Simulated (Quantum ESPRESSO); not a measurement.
## Collinear magnetic orders of TmN with Quantum ESPRESSO

Does TmN prefer parallel or opposed moments, or none?

Program: Quantum ESPRESSO 7.5. Level of theory: PBE with U = 3.6 eV on Tm f (atomic projectors); plane waves with SSSP 1.3 efficiency PBE potentials, no spin-orbit coupling. Results are calculated unless marked as measured.

Most raw output is cut from this account.

### Step 1. The starting structure

The structure is cubic, space group Fm-3m (No. 225). The conventional cell has a = 4.809 Å, b = 4.809 Å, c = 4.809 Å, α = 90.00°, β = 90.00°, γ = 90.00°. Nearest to Tm lie 6 N at 2.40 Å. Nearest to N lie 6 Tm at 2.40 Å. Farther neighbours and most contacts between anions are not listed.

The cell comes from the Crystallography Open Database.

### Step 2. Run 1, typed as ferro +

The signs are those of the starting moments on the seeded atoms, the atoms that are given a moment.

Contents of pw.in:

```
&CONTROL
  calculation = 'scf'
  prefix = 'pwscf'
  outdir = './tmp'
  pseudo_dir = './pseudo'
  disk_io = 'nowf'
/
&SYSTEM
  ibrav = 0
  celldm(1) = 8
  nat = 2
  ntyp = 2
  ecutwfc = 60
  ecutrho = 480
  nbnd = 22
  occupations = 'smearing'
  smearing = 'fd'
  degauss = 0.00999582
  nspin = 2
  starting_magnetization(1) = 0.087
  starting_magnetization(2) = 0
/
&ELECTRONS
  conv_thr = 4d-09
  electron_maxstep = 150
  mixing_beta = 0.3
/
ATOMIC_SPECIES
Tm    168.9342 Tm.paw.z_23.atompaw.wentzcovitch.v1.2.upf
N      14.0070 N.pbe-n-radius_5.UPF
CELL_PARAMETERS alat
   0.0000000000000    0.5679808083328    0.5679808083328
   0.5679808083328    0.0000000000000    0.5679808083328
   0.5679808083328    0.5679808083328    0.0000000000000
ATOMIC_POSITIONS crystal
Tm      0.0000000000    0.0000000000    0.0000000000
N       0.5000000000    0.5000000000    0.5000000000
K_POINTS automatic
8 8 8 0 0 0
HUBBARD {atomic}
U Tm-4f 3.6000
```

The run is started by

```
OMP_NUM_THREADS=1 mpirun -n 2 pw.x -nk 2 -in pw.in > pw.out
```

It took 41 s on 2 MPI ranks of Arm Neoverse V2, shared host; peak memory 0.46 GiB.

Spin moment in the atom's sphere by atom:

```csv
atom,spin moment in the atom's sphere (μB)
Tm1,1.65
N2,0.18
```

This step gave:

* smearing term TS: 0.3902 eV
* magnetization: 1.869 μB
* absolute magnetization: 1.87 μB
* final state: ferromagnetic

### Step 3. Run 2, typed as antiferro q=(0,1/2,1/2) +−

The cell is doubled to 4 atoms to hold this order. The wavevector q is in fractions of the reciprocal vectors of the crystal's primitive cell, as the cells of these inputs are built from it; moments change sign between cells as cos(2π q·R).

Contents of pw.in:

```
&CONTROL
  calculation = 'scf'
  prefix = 'pwscf'
  outdir = './tmp'
  pseudo_dir = './pseudo'
  disk_io = 'nowf'
/
&SYSTEM
  ibrav = 0
  celldm(1) = 8
  nat = 4
  ntyp = 3
  ecutwfc = 60
  ecutrho = 480
  nbnd = 37
  occupations = 'smearing'
  smearing = 'fd'
  degauss = 0.00999582
  nspin = 2
  starting_magnetization(1) = 0.087
  starting_magnetization(2) = -0.087
  starting_magnetization(3) = 0
/
&ELECTRONS
  conv_thr = 8d-09
  electron_maxstep = 150
  mixing_beta = 0.3
/
ATOMIC_SPECIES
Tm1   168.9342 Tm.paw.z_23.atompaw.wentzcovitch.v1.2.upf
Tm2   168.9342 Tm.paw.z_23.atompaw.wentzcovitch.v1.2.upf
N      14.0070 N.pbe-n-radius_5.UPF
CELL_PARAMETERS alat
   0.0000000000000    0.5679808083328    0.5679808083328
   1.1359616166657    0.0000000000000    1.1359616166657
   1.1359616166657    0.5679808083328    0.5679808083328
ATOMIC_POSITIONS crystal
Tm1     0.0000000000    0.0000000000    0.0000000000
Tm2     0.0000000000    0.5000000000    0.0000000000
N       0.5000000000    0.0000000000    0.5000000000
N       0.5000000000    0.5000000000    0.5000000000
K_POINTS automatic
8 4 8 0 0 0
HUBBARD {atomic}
U Tm1-4f 3.6000
U Tm2-4f 3.6000
```

The job ended after 6 min (2 MPI ranks; peak memory 1 GiB; 12 min of CPU time).

Spin moment in the atom's sphere by atom:

```csv
atom,spin moment in the atom's sphere (μB)
Tm1,1.93
Tm2,-1.72
N3,-0.07
N4,-0.01
```

This step gave:

```
smearing term TS       : 0.1791 eV
magnetization          : 0.139 μB
absolute magnetization : 3.804 μB
final state            : antiferromagnetic
```

### Step 4. Start 3: antiferro q=(0,0,1/2) +−

This order needs a doubled cell of 4 atoms.

pw.in: that of step 3 with these lines changed.

```diff
@@ -34,11 +34,11 @@
    0.0000000000000    0.5679808083328    0.5679808083328
-   1.1359616166657    0.0000000000000    1.1359616166657
-   1.1359616166657    0.5679808083328    0.5679808083328
+   0.5679808083328    0.0000000000000    0.5679808083328
+   1.1359616166657    1.1359616166657    0.0000000000000
 ATOMIC_POSITIONS crystal
 Tm1     0.0000000000    0.0000000000    0.0000000000
-Tm2     0.0000000000    0.5000000000    0.0000000000
-N       0.5000000000    0.0000000000    0.5000000000
-N       0.5000000000    0.5000000000    0.5000000000
+Tm2     0.0000000000    0.0000000000    0.5000000000
+N       0.5000000000    0.5000000000    0.2500000000
+N       0.5000000000    0.5000000000    0.7500000000
 K_POINTS automatic
-8 4 8 0 0 0
+8 8 4 0 0 0
 HUBBARD {atomic}
```

Elapsed: 6 min, on 2 MPI ranks; peak memory 0.99 GiB; 12 min of CPU time.

Spin moment in the atom's sphere by atom:

```csv
atom,spin moment in the atom's sphere (μB)
Tm1,1.75
Tm2,-1.92
N3,0.05
N4,0.05
```

Numbers from this step:

```yaml
smearing_term_ts: 0.1921 eV
magnetization: -0.087 μB
absolute_magnetization: 3.814 μB
final_state: antiferromagnetic
```

### Step 5. Start 4: no spin polarisation

Contents of pw.in:

```
&CONTROL
  calculation = 'scf'
  prefix = 'pwscf'
  outdir = './tmp'
  pseudo_dir = './pseudo'
  disk_io = 'nowf'
/
&SYSTEM
  ibrav = 0
  celldm(1) = 8
  nat = 2
  ntyp = 2
  ecutwfc = 60
  ecutrho = 480
  nbnd = 21
  occupations = 'smearing'
  smearing = 'fd'
  degauss = 0.00999582
/
&ELECTRONS
  conv_thr = 4d-09
  electron_maxstep = 150
  mixing_beta = 0.3
/
ATOMIC_SPECIES
Tm    168.9342 Tm.paw.z_23.atompaw.wentzcovitch.v1.2.upf
N      14.0070 N.pbe-n-radius_5.UPF
CELL_PARAMETERS alat
   0.0000000000000    0.5679808083328    0.5679808083328
   0.5679808083328    0.0000000000000    0.5679808083328
   0.5679808083328    0.5679808083328    0.0000000000000
ATOMIC_POSITIONS crystal
Tm      0.0000000000    0.0000000000    0.0000000000
N       0.5000000000    0.5000000000    0.5000000000
K_POINTS automatic
8 8 8 0 0 0
HUBBARD {atomic}
U Tm-4f 3.6000
```

Run time: 27 s. Hardware: 2 MPI ranks; peak memory 0.46 GiB; 53 s of CPU time.

This step gave:

```yaml
smearing_term_ts: 0.3526 eV
final_state: non-magnetic (no spin polarisation)
```

### Step 6. The states side by side

An order is kept where moments of 0.15 μB or more survive with the typed signs; meshes match where a doubled cell samples the same k points as the first cell.

Orders:

```csv
start,final state,typed order kept,energy over the lowest (meV a seeded atom),largest site moment (μB),net moment (μB a cell of the first run),mesh matched,CPU time (s)
ferro +,ferromagnetic,yes,1452,1.653,1.869,yes,81.83
"antiferro q=(0,1/2,1/2) +-",antiferromagnetic,yes,0,1.935,0.06959,yes,724.7
"antiferro q=(0,0,1/2) +-",antiferromagnetic,yes,41.18,1.924,0.0433,yes,715.6
no spin polarisation,non-magnetic,-,1867,0,0,yes,53.4
```

### Step 7. Fillings of the first corrected shells

```csv
start,type,spin,occupation numbers
ferro +,Tm,up,0.996 0.996 0.996 0.998 0.999 0.999 0.999
ferro +,Tm,down,0.729 0.729 0.729 0.737 0.737 0.737 0.994
"antiferro q=(0,1/2,1/2) +-",Tm1,up,0.999 0.999 0.999 1.000 1.000 1.000 1.000
"antiferro q=(0,1/2,1/2) +-",Tm1,down,0.048 0.048 0.998 0.999 0.999 0.999 0.999
"antiferro q=(0,1/2,1/2) +-",Tm2,up,0.022 0.649 0.649 0.995 0.996 0.996 0.996
"antiferro q=(0,1/2,1/2) +-",Tm2,down,0.997 0.997 0.998 0.998 0.998 0.999 0.999
"antiferro q=(0,0,1/2) +-",Tm1,up,0.998 0.998 0.998 0.999 0.999 0.999 0.999
"antiferro q=(0,0,1/2) +-",Tm1,down,0.021 0.632 0.632 0.995 0.995 0.996 0.997
"antiferro q=(0,0,1/2) +-",Tm2,up,0.053 0.053 0.996 0.998 0.999 0.999 0.999
"antiferro q=(0,0,1/2) +-",Tm2,down,0.998 0.999 0.999 0.999 1.000 1.000 1.000
```

### Step 8. Summary of results

| Item | Value |
| --- | --- |
| moments, largest by run | 1.65, 1.93, 1.92, 0 μB |
| spread of the energies of the runs with moments | 1452 meV a seeded atom |

What this shows: Under a U these runs seem to end in unlike orbital states: the fillings of their corrected shells differ, or their energies lie too far apart for exchange alone. The differences are then no exchange energies, and the ranking says little of the magnetic order. Seeding all runs from one set of occupation matrices is the usual remedy. Open 4f shells have many stationary orbital fillings, so the state need not be the lowest, and spin-only moments miss the orbital part. Energies are free energies at an electronic temperature of 1580 K, which lowers moments and differences where the moments are itinerant. Degenerate orbitals of a corrected shell are partly filled. Whether a state of lower symmetry lies under this one was not tested; under a U it often does.

[Logs and program files are shortened in this print: banners, set-up blocks, solver, clock and traceback lines can be left out without a mark of their own.]

[Logs are printed without paths, hosts, clocks, repeated set-up lines and the standing remarks that a program may print on its own settings, such as how far it seeks lower states.]

[Hosts, paths, dates, database ids (printed as entryN), source tags and the programs' standing remarks are cut or masked in the printed files.]

[Where a cell is said to come from a database of computed structures, the database is the Materials Project.]
